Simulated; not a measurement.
CSeS (Cmc2_1):

```xyz
6
Lattice="3.6074 -3.1663 0.0000 3.6074 3.1663 0.0000 0.0000 0.0000 10.1355" Properties=species:S:1:pos:R:3 pbc="T T T"
Se    3.6074    2.0657    3.7859
Se    3.6074    1.1007    8.8537
S     3.6074   -2.1968    6.3122
S     3.6074   -0.9696    1.2444
C     3.6074    0.0192    0.0374
C     0.0000   -0.0192    5.1052
```

Problem. How large are the leading components of χ(2) far below the gap, by density functional theory with PBE, without spin-orbit coupling?

Solution. By program:

```csv
component,"unnamed code, PBE, with local fields (pm/V)"
xxz,4.4
yyz,0.8
zzz,4.9
```

Sizes are given without sign. The space group Cmc2_1 has no centre of inversion. A semilocal gap that is too small makes χ(2) too large.

Note: cells built here by substitution need not match a known phase.

Wall times of the underlying runs (PBE, CSeS, 6 atoms, k-mesh 5×5×3, cutoff 420 eV), all on 2 threads of Arm Neoverse V2, shared host:

| run | wall time |
| --- | --- |
| cell relaxation | 88 s |
| SCF and bands | 15 s |
| dielectric response | 12 min |

[Logs are printed without paths, hosts, clocks, repeated set-up lines and the standing remarks that a program may print on its own settings, such as how far it seeks lower states.]
